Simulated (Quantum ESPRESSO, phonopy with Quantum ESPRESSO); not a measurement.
# BeS (F-43m): phonons against volume, part 6 of 8

Wanted: mode Grüneisen parameters of BeS and a free-energy fit over volumes.

Measurements to reproduce:
- heat capacity C_P per formula unit 34.2 J/mol/K and bulk modulus 105 GPa near room temperature (given in “High-Throughput Prediction of Finite-Temperature Properties using the Quasi-Harmonic Approximation”, 2016, arXiv:1603.06924)

Quantum ESPRESSO 7.5; DFT PBE, scalar-relativistic, plane waves, GBRV ultrasoft pseudopotentials.

So far. Step 5 (Zone-centre response): The Born charges sum to zero within 0.0025 e; the rest is removed before use. Acoustic frequencies in this log differ from zero by the error of the sum rule, which ph.x does not impose. Step 6 (Forces on a displaced cell): At this level the gap is 3.14 eV on the k-mesh of the self-consistent run, which can miss the band edges.

The database entry behind the starting cell differs from later determinations by our own check (0.1 to 0.3 % short, probably kX units), so it need not match the best structure at ambient conditions.

### 8. Lattice dynamics at this volume, V/V0 1

This step: DFT PBE, scalar-relativistic, plane waves, GBRV ultrasoft pseudopotentials (phonopy with Quantum ESPRESSO 4.10.0 / 7.5).

It took 98 s on 4 threads of Arm Neoverse V1, shared host; 6.4 min of CPU time.

This step gave:

```
point group                              : -43m
highest frequency                        : 658.2 cm⁻¹
Debye temperature from the second moment : 808 K
lowest frequency on the path             : 0 cm⁻¹
zero-point energy                        : 0.1486 eV/cell
Γ frequencies                            : 0, 0, 0, 558.7, 558.7, 558.7 cm⁻¹ (negative: imaginary)
```

Phonopy, LO-TO term from ph.x's tensors. The phonon branches at the labelled points (cm⁻¹):

```csv
point,branch 1,branch 2,branch 3,branch 4,branch 5,branch 6
Γ,0,0,0,559,559,658
halfway,157,157,257,532,532,655
X,233,233,368,500,500,650
halfway,229,254,361,504,508,638
U,216,290,343,513,528,609
jump to K,216,290,343,513,528,609
halfway,132,194,265,544,548,623
Γ,0,0,0,559,559,658
halfway,115,115,251,548,548,635
L,164,164,368,538,538,604
halfway,196,248,351,524,554,585
W,264,269,336,506,561,582
halfway,248,249,354,503,519,627
X,233,233,368,500,500,650
```

The phonon branches as a text plot (rows in cm⁻¹):

```
    644 |****************        ************                 ***
    617 |                **     *            *****           *
    590 |                  *****                  ***********
    562 |****              ***** ***********         *******
    535 |    ***         **********         ***********     *
    507 |       ***********                            **********
    480 |
    453 |
    425 |
    398 |
    370 |          ******                       ******        ***
    343 |         *      ***                   *      ********
    315 |       **          **
    288 |                *******             **         **
    261 |     **       **       *           *         ** *****
    233 |          *******    **                     *  *     ***
    206 |    *    *       **    ***        *        * **
    178 |       **          **                    ****
    151 |  ** **              ** ****          ***
    123 |    *                  *        ** ***
     96 |  **                    ****      *
     69 | *                        ***  ***
     41 | *                          *  *
     14 |*                            **
         Γ           X  U|K            Γ         L        W     X
```

Harmonic. Thermo, by row:

```csv
T (K),F_vib (meV/atom),S (J/mol-atom/K),C_V (J/mol-atom/K)
0,74.28,0,0
50,74.23,0.435,1.345
100,73.49,2.662,5.683
150,71.32,5.782,9.914
200,67.46,9.142,13.48
250,61.86,12.46,16.19
300,54.58,15.59,18.17
350,45.73,18.51,19.61
400,35.43,21.2,20.65
450,23.8,23.68,21.44
500,10.93,25.97,22.03
550,-3.09,28.09,22.49
600,-18.16,30.06,22.85
650,-34.22,31.91,23.14
700,-51.21,33.63,23.37
750,-69.06,35.25,23.57
800,-87.73,36.77,23.73
850,-107.2,38.22,23.86
900,-127.3,39.58,23.97
950,-148.2,40.88,24.07
1000,-169.7,42.12,24.15
```

The modes has structure finer than the step of the table below, so its rows give means over 25 cm⁻¹, whole bins alone (the curve runs from -10 to 688 cm⁻¹). Peaks (cm⁻¹: height): Be 543.0: 0.0434, 600.0: 0.0149; S 218.2: 0.0137, 341.1: 0.0226, 543.0: 0.00946.

Phonopy on the run's constants, 21x21x21 mesh, Gaussian sigma 5.0 cm⁻¹. Modes against wavenumber; means over each step; values in 1/cm⁻¹/cell:

```csv
wavenumber (cm⁻¹),Be,S
25,3.4e-5,1.2e-4
50,1.4e-4,4.9e-4
75,3.0e-4,0.00108
100,5.7e-4,0.00212
125,9.9e-4,0.00376
150,0.00175,0.00687
175,0.00286,0.0116
200,0.00298,0.0127
225,0.00282,0.0129
250,0.00179,0.00985
275,0.00137,0.00913
300,6.2e-4,0.00506
325,6.0e-4,0.0109
350,3.6e-4,0.0150
375,9.5e-6,0.00121
400,0,0
425,0,0
450,0,0
475,6.6e-6,1.3e-6
500,0.00762,0.00190
525,0.0273,0.00631
550,0.0297,0.00596
575,0.00561,4.3e-4
600,0.0139,6.9e-4
625,0.0114,9.4e-4
650,0.00706,9.3e-4
675,1.1e-4,2.6e-5
```

No LO-TO term. The modes at Γ (shares of kinetic energy by element, %):

```csv
mode,frequency (cm⁻¹),symmetry,Be %,S %
1,0.0,T2,22,78
2,0.0,T2,22,78
3,0.0,T2,22,78
4,558.7,T2,78,22
5,558.7,T2,78,22
6,558.7,T2,78,22
```

Displacements in mode 6 (558.7 cm⁻¹), the largest set to 1:
```
Be1  0.00  1.00 -0.11
S2   0.00 -0.28  0.03
```

No mode is imaginary beyond numerical noise along the path.

The time given is that of the 2 pw.x runs on displaced cells behind this step.

### 9. Ground state at this cell, V/V0 1.015

A tight ground state at this cell gives the energy of this member; its pressure is the stress at this cutoff, which can carry an offset from the finite basis.

This step: DFT PBE, scalar-relativistic, plane waves, GBRV ultrasoft pseudopotentials (Quantum ESPRESSO 7.5).

System of this step: BeS. Symmetry: F-43m, No. 216, cubic system. The conventional cell has a = 4.901 Å, b = 4.901 Å, c = 4.901 Å, α = 90.00°, β = 90.00°, γ = 90.00°. Nearest to Be lie 4 S at 2.12 Å. Nearest to S lie 4 Be at 2.12 Å. Farther neighbours and most contacts between anions are not listed.

File scf.in:

```
 &control
    calculation='scf',
    prefix='x',
    outdir='./tmp',
    pseudo_dir='./pseudo',
    tprnfor=.true.,
    tstress=.true.,
 /
 &system
    ibrav=0,
    nat=2,
    ntyp=2,
    ecutwfc=45.0,
    ecutrho=270.0,
    occupations='fixed',
    nbnd=7,
 /
 &electrons
    conv_thr=1.0d-12,
    mixing_beta=0.7,
    electron_maxstep=100,
 /
ATOMIC_SPECIES
 Be      9.0122  Be.upf
 S      32.0600  S.upf
CELL_PARAMETERS angstrom
     0.000000000    2.450679166    2.450679166
     2.450679166    0.000000000    2.450679166
     2.450679166    2.450679166    0.000000000
ATOMIC_POSITIONS crystal
 Be     0.000000000   0.000000000   0.000000000
 S      0.250000000   0.250000000   0.250000000
K_POINTS automatic
 8 8 8 0 0 0
```

Started as:

```sh
OMP_NUM_THREADS=1 mpirun -n 4 pw.x -nk 4 -in scf.in > scf.out
```

What it wrote:

```text
[banner, memory and clock lines left out]
Program PWSCF v.7.5

     Message from routine setup:
     using ibrav=0 with symmetry is DISCOURAGED, use correct ibrav instead

     G-vector sticks info

     bravais-lattice index     =            0
     lattice parameter (alat)  =       6.5494  a.u.
     unit-cell volume          =     198.6488 (a.u.)^3
     number of atoms/cell      =            2
     number of atomic types    =            2
     number of electrons       =        10.00
[...]
atom    2 type  2   force =     0.00000000   -0.00000000   -0.00000000

     Total force =     0.000000     Total SCF correction =     0.000000

     Computing stress (Cartesian axis) and pressure

          total   stress  (Ry/bohr**3)                   (kbar)     P=      -13.41
  -0.00009113   0.00000000   0.00000000          -13.41        0.00        0.00
  -0.00000000  -0.00009113   0.00000000           -0.00      -13.41        0.00
  -0.00000000   0.00000000  -0.00009113           -0.00        0.00      -13.41

     XML data file, charge density, pseudopotentials, collected wavefunctions
[key lines of the parts left out:]
!    total energy              =     -52.50193018 Ry
convergence has been achieved in  11 iterations
```

The job ended after 3.1 s (4 MPI ranks).

At this level the gap is 3.18 eV on the k-mesh of the self-consistent run, which can miss the band edges.

### 10. Born charges and dielectric tensor

In a polar crystal the Born charges and ε∞ give the long-range dipole term that a finite supercell misses. They are those of this k-mesh and were not tested on a denser one; where the gap is small they converge slowly, and the LO modes with them.

File ph.in:

```
phonons
 &inputph
    prefix='x',
    outdir='./tmp',
    fildyn='x.dyn',
    tr2_ph=1.0d-18,
    epsil=.true.,
 /
0.000000000 0.000000000 0.000000000
```

scf.in is that of step 9.

Started as:

```sh
OMP_NUM_THREADS=1 mpirun -n 4 ph.x -nk 4 -in ph.in > ph.out
```

What it wrote:

```text
[banner, memory and clock lines left out]
Program PHONON v.7.5

     ./tmp/x.save/

     IMPORTANT: XC functional enforced from input :
     Exchange-correlation= PBE
                           (   1   4   3   4   0   0   0)
     Any further DFT definition will be discarded
     Please, verify this is what you really want

     G-vector sticks info

     Reading collected, re-writing distributed wavefunctions in ./tmp/

     Number and degeneracy of irreps per q-point
       N         xq(1)         xq(2)         xq(3)   N irreps
[...]
freq (    1) =      -0.601970 [THz] =     -20.079559 [cm-1]
     freq (    2) =      -0.601970 [THz] =     -20.079559 [cm-1]
     freq (    3) =      -0.601970 [THz] =     -20.079559 [cm-1]
     freq (    4) =      16.353557 [THz] =     545.495953 [cm-1]
     freq (    5) =      16.353557 [THz] =     545.495953 [cm-1]
     freq (    6) =      16.353557 [THz] =     545.495953 [cm-1]
 **************************************************************************

     Mode symmetry, T_d (-43m)  point group:

     freq (   1-   3) =        -20.1  [cm-1]   --> T_2  G_15 P_4   I+R
     freq (   4-   6) =        545.5  [cm-1]   --> T_2  G_15 P_4   I+R
```

The job ended after 36 s (4 MPI ranks; 2.4 min of CPU time).

ε∞:

```
5.25 0.00 0.00
0.00 5.25 0.00
0.00 0.00 5.25
```

The Born charges sum to zero within 0.0028 e; the rest is removed before use. Acoustic frequencies in this log differ from zero by the error of the sum rule, which ph.x does not impose.

### 11. A displaced supercell

One atom (for the harmonic constants) or a pair of atoms (for the cubic ones) is moved by a few hundredths of an ångström; the forces on all atoms give a column of force constants. The threshold is tight because the forces are small.

System of this step: BeS. Symmetry: Cm, No. 8, monoclinic system. Conventional cell: a = 12.006 Å, b = 6.932 Å, c = 6.932 Å, α = 90.00°, β = 125.26°, γ = 90.00°. Nearest to Be lie 4 S at 2.11 to 2.14 Å. Nearest to Be lie 4 S at 2.12 Å. Be has 4 S at 2.12 Å nearest. Be has 4 S at 2.12 Å nearest. Farther neighbours and most contacts between anions are not listed.

File disp-00001.in:

```
 &control
    calculation='scf',
    prefix='x',
    outdir='./tmp',
    pseudo_dir='./pseudo',
    tprnfor=.true.,
    disk_io='none',
 /
 &system
    ibrav=0,
    nat=16,
    ntyp=2,
    ecutwfc=45.0,
    ecutrho=270.0,
    occupations='fixed',
    nbnd=42,
 /
 &electrons
    conv_thr=1.0d-11,
    mixing_beta=0.7,
    electron_maxstep=100,
 /
ATOMIC_SPECIES
 Be      9.0122  Be.upf
 S      32.0600  S.upf
CELL_PARAMETERS angstrom
     0.000000000    4.901358332    4.901358332
     4.901358332    0.000000000    4.901358332
     4.901358332    4.901358332    0.000000000
ATOMIC_POSITIONS crystal
 Be     0.002885350   0.000000000   0.000000000
 Be     0.500000000   0.000000000   0.000000000
 Be     0.000000000   0.500000000   0.000000000
 Be     0.500000000   0.500000000   0.000000000
 Be     0.000000000   0.000000000   0.500000000
 Be     0.500000000   0.000000000   0.500000000
 Be     0.000000000   0.500000000   0.500000000
 Be     0.500000000   0.500000000   0.500000000
 S      0.125000000   0.125000000   0.125000000
 S      0.625000000   0.125000000   0.125000000
 S      0.125000000   0.625000000   0.125000000
 S      0.625000000   0.625000000   0.125000000
 S      0.125000000   0.125000000   0.625000000
 S      0.625000000   0.125000000   0.625000000
 S      0.125000000   0.625000000   0.625000000
 S      0.625000000   0.625000000   0.625000000
K_POINTS automatic
 3 3 3 0 0 0
```

Started as:

```sh
OMP_NUM_THREADS=1 mpirun -n 2 pw.x -nk 2 -in disp-00001.in > disp-00001.out
```

What it wrote:

```text
[banner, memory and clock lines left out]
Program PWSCF v.7.5

     Message from routine setup:
     using ibrav=0 with symmetry is DISCOURAGED, use correct ibrav instead

     G-vector sticks info

     bravais-lattice index     =            0
     lattice parameter (alat)  =      13.0988  a.u.
     unit-cell volume          =    1589.1905 (a.u.)^3
     number of atoms/cell      =           16
     number of atomic types    =            2
     number of electrons       =        80.00
[...]
atom    1 type  1   force =    -0.00020553   -0.00482352   -0.00482352
     atom    2 type  1   force =     0.00000406    0.00078880    0.00078880
     atom    3 type  1   force =     0.00038346   -0.00055266    0.00040781
[...]
atom   15 type  2   force =    -0.00001373   -0.00000664   -0.00000664
     atom   16 type  2   force =     0.00001408   -0.00000630   -0.00000630

     Total force =     0.008092     Total SCF correction =     0.000002
     Message from routine punch:
     Nothing written, as per user request (disk_io='none')
[key lines of the parts left out:]
!    total energy              =    -420.01386529 Ry
convergence has been achieved in  14 iterations
```

The job ended after 97 s (2 MPI ranks; 3.2 min of CPU time).

### 12. Phonons, V/V0 1.015

This step: DFT PBE, scalar-relativistic, plane waves, GBRV ultrasoft pseudopotentials (phonopy with Quantum ESPRESSO 4.10.0 / 7.5).

Run time: 98 s. Hardware: 4 threads.

Phonopy, LO-TO term from ph.x's tensors. Phonon branches along the path, in cm⁻¹:

```csv
point,branch 1,branch 2,branch 3,branch 4,branch 5,branch 6
Γ,0,0,0,546,546,649
halfway,157,157,254,518,518,646
X,234,234,362,485,485,641
halfway,230,254,355,489,493,629
U,217,290,337,499,515,599
jump to K,217,290,337,499,515,599
halfway,132,192,262,532,535,613
Γ,0,0,0,546,546,649
halfway,115,115,247,536,536,626
L,165,165,362,524,524,594
halfway,197,246,346,510,542,574
W,263,268,330,492,550,569
halfway,249,249,349,488,505,617
X,234,234,362,485,485,641
```

The phonon branches as a text plot (rows in cm⁻¹):

```
    635 |****************        ************                 ***
    608 |                **     *            ****            *
    581 |                  *  **                 ************
    554 |**                 **     ********           ******
    527 |  *****          ***********      ***********      *
    500 |       ***** ******                          **********
    473 |            **                                        **
    446 |
    419 |
    392 |
    365 |          *****                        ******        ***
    338 |         *     ****                   *      ********
    311 |       **          **
    284 |                *******             **         **
    257 |     **       **       *           *         ** ******
    230 |          ********   **                     *  *     ***
    203 |    *    *        *    ***        *        * **
    176 |       **          **                   *****
    149 |  ** **              ** ****        ****
    122 |    *                  *        ** *
     95 |  **                    ****      *
     68 | *                        ***  ***
     41 | *                          *  *
     14 |*                            **
         Γ           X  U|K            Γ         L        W     X
```

No mode is imaginary beyond numerical noise along the path. The highest zone-centre mode (no LO–TO term) moved by -2.2 % for a volume change of +1.5 %.

The time given is that of the 2 pw.x runs on displaced cells behind this step.

### 13. Self-consistent run, V/V0 0.985

A tight ground state at this cell gives the energy of this member; its pressure is the stress at this cutoff, which can carry an offset from the finite basis.

This step: DFT PBE, scalar-relativistic, plane waves, GBRV ultrasoft pseudopotentials (Quantum ESPRESSO 7.5).

System of this step: BeS. It takes space group F-43m (No. 216, cubic). Conventional cell: a = 4.853 Å, b = 4.853 Å, c = 4.853 Å, α = 90.00°, β = 90.00°, γ = 90.00°. Nearest to Be lie 4 S at 2.10 Å. Nearest to S lie 4 Be at 2.10 Å. Farther neighbours and most contacts between anions are not listed.

Edit scf.in of step 10 so:

```diff
@@ -26,5 +26,5 @@
 CELL_PARAMETERS angstrom
-     0.000000000    2.450679166    2.450679166
-     2.450679166    0.000000000    2.450679166
-     2.450679166    2.450679166    0.000000000
+     0.000000000    2.426292681    2.426292681
+     2.426292681    0.000000000    2.426292681
+     2.426292681    2.426292681    0.000000000
 ATOMIC_POSITIONS crystal
```

Started as:

```sh
OMP_NUM_THREADS=1 mpirun -n 4 pw.x -nk 4 -in scf.in > scf.out
```

What it wrote:

```text
[banner, memory and clock lines left out]
Program PWSCF v.7.5

     Message from routine setup:
     using ibrav=0 with symmetry is DISCOURAGED, use correct ibrav instead

     G-vector sticks info

     bravais-lattice index     =            0
     lattice parameter (alat)  =       6.4842  a.u.
     unit-cell volume          =     192.7774 (a.u.)^3
     number of atoms/cell      =            2
     number of atomic types    =            2
     number of electrons       =        10.00
[...]
atom    2 type  2   force =     0.00000000   -0.00000000   -0.00000000

     Total force =     0.000000     Total SCF correction =     0.000000

     Computing stress (Cartesian axis) and pressure

          total   stress  (Ry/bohr**3)                   (kbar)     P=       14.53
   0.00009877   0.00000000   0.00000000           14.53        0.00        0.00
   0.00000000   0.00009877  -0.00000000            0.00       14.53       -0.00
   0.00000000  -0.00000000   0.00009877            0.00       -0.00       14.53

     XML data file, charge density, pseudopotentials, collected wavefunctions
[key lines of the parts left out:]
!    total energy              =     -52.50191110 Ry
convergence has been achieved in  12 iterations
```

The job ended after 3.1 s (4 MPI ranks; 12 s of CPU time).

The run ends at a pressure of 1.45 GPa.

### 14. Zone-centre response

In a polar crystal the Born charges and ε∞ give the long-range dipole term that a finite supercell misses. They are those of this k-mesh and were not tested on a denser one; where the gap is small they converge slowly, and the LO modes with them.

ph.in is that of step 10.

scf.in is that of step 13.

Started as:

```sh
OMP_NUM_THREADS=1 mpirun -n 4 ph.x -nk 4 -in ph.in > ph.out
```

What it wrote:

```text
[banner, memory and clock lines left out]
Program PHONON v.7.5

     ./tmp/x.save/

     IMPORTANT: XC functional enforced from input :
     Exchange-correlation= PBE
                           (   1   4   3   4   0   0   0)
     Any further DFT definition will be discarded
     Please, verify this is what you really want

     G-vector sticks info

     Reading collected, re-writing distributed wavefunctions in ./tmp/

     Number and degeneracy of irreps per q-point
       N         xq(1)         xq(2)         xq(3)   N irreps
[...]
freq (    1) =      -0.508165 [THz] =     -16.950573 [cm-1]
     freq (    2) =      -0.508165 [THz] =     -16.950573 [cm-1]
     freq (    3) =      -0.508165 [THz] =     -16.950573 [cm-1]
     freq (    4) =      17.099019 [THz] =     570.361882 [cm-1]
     freq (    5) =      17.099019 [THz] =     570.361882 [cm-1]
     freq (    6) =      17.099019 [THz] =     570.361882 [cm-1]
 **************************************************************************

     Mode symmetry, T_d (-43m)  point group:

     freq (   1-   3) =        -17.0  [cm-1]   --> T_2  G_15 P_4   I+R
     freq (   4-   6) =        570.4  [cm-1]   --> T_2  G_15 P_4   I+R
```

It took 35 s on 4 MPI ranks; 2.3 min of CPU time.

The Born charges sum to zero within 0.0023 e; the rest is removed before use. Acoustic frequencies in this log differ from zero by the error of the sum rule, which ph.x does not impose.

### 15. Forces on a displaced cell

One atom (for the harmonic constants) or a pair of atoms (for the cubic ones) is moved by a few hundredths of an ångström; the forces on all atoms give a column of force constants. The threshold is tight because the forces are small.

System of this step: BeS. Symmetry: Cm, No. 8, monoclinic system. The conventional cell has a = 11.886 Å, b = 6.863 Å, c = 6.863 Å, α = 90.00°, β = 125.26°, γ = 90.00°. Be has 4 S at 2.08 to 2.12 Å nearest. Be has 4 S at 2.10 Å nearest. Nearest to Be lie 4 S at 2.10 Å. Nearest to Be lie 4 S at 2.10 Å. Farther neighbours and most contacts between anions are not listed.

Edit disp-00001.in of step 11 so:

```diff
@@ -26,7 +26,7 @@
 CELL_PARAMETERS angstrom
-     0.000000000    4.901358332    4.901358332
-     4.901358332    0.000000000    4.901358332
-     4.901358332    4.901358332    0.000000000
+     0.000000000    4.852585361    4.852585361
+     4.852585361    0.000000000    4.852585361
+     4.852585361    4.852585361    0.000000000
 ATOMIC_POSITIONS crystal
- Be     0.002885350   0.000000000   0.000000000
+ Be     0.002914351   0.000000000   0.000000000
  Be     0.500000000   0.000000000   0.000000000
```

Started as:

```sh
OMP_NUM_THREADS=1 mpirun -n 2 pw.x -nk 2 -in disp-00001.in > disp-00001.out
```

What it wrote:

```text
[banner, memory and clock lines left out]
Program PWSCF v.7.5

     Message from routine setup:
     using ibrav=0 with symmetry is DISCOURAGED, use correct ibrav instead

     G-vector sticks info

     bravais-lattice index     =            0
     lattice parameter (alat)  =      12.9684  a.u.
     unit-cell volume          =    1542.2194 (a.u.)^3
     number of atoms/cell      =           16
     number of atomic types    =            2
     number of electrons       =        80.00
[...]
atom    1 type  1   force =    -0.00022953   -0.00524086   -0.00524086
     atom    2 type  1   force =     0.00000417    0.00079877    0.00079877
     atom    3 type  1   force =     0.00038684   -0.00055487    0.00041464
[...]
atom   15 type  2   force =    -0.00001403   -0.00000723   -0.00000723
     atom   16 type  2   force =     0.00001469   -0.00000709   -0.00000709

     Total force =     0.008842     Total SCF correction =     0.000000
     Message from routine punch:
     Nothing written, as per user request (disk_io='none')
[key lines of the parts left out:]
!    total energy              =    -420.01358507 Ry
convergence has been achieved in  14 iterations
```

Wall time 96 s (2 MPI ranks); 3.2 min of CPU time.

(Continued in part 7 of 8.)

[Logs are printed without paths, hosts, clocks, repeated set-up lines and the standing remarks that a program may print on its own settings, such as how far it seeks lower states.]

[Hosts, paths, dates, database ids (printed as entryN), source tags and the programs' standing remarks are cut or masked in the printed files.]

[A step with changed settings may run another functional than the one named; its input shows which.]

[Of the runs on displaced cells, only some may be shown.]
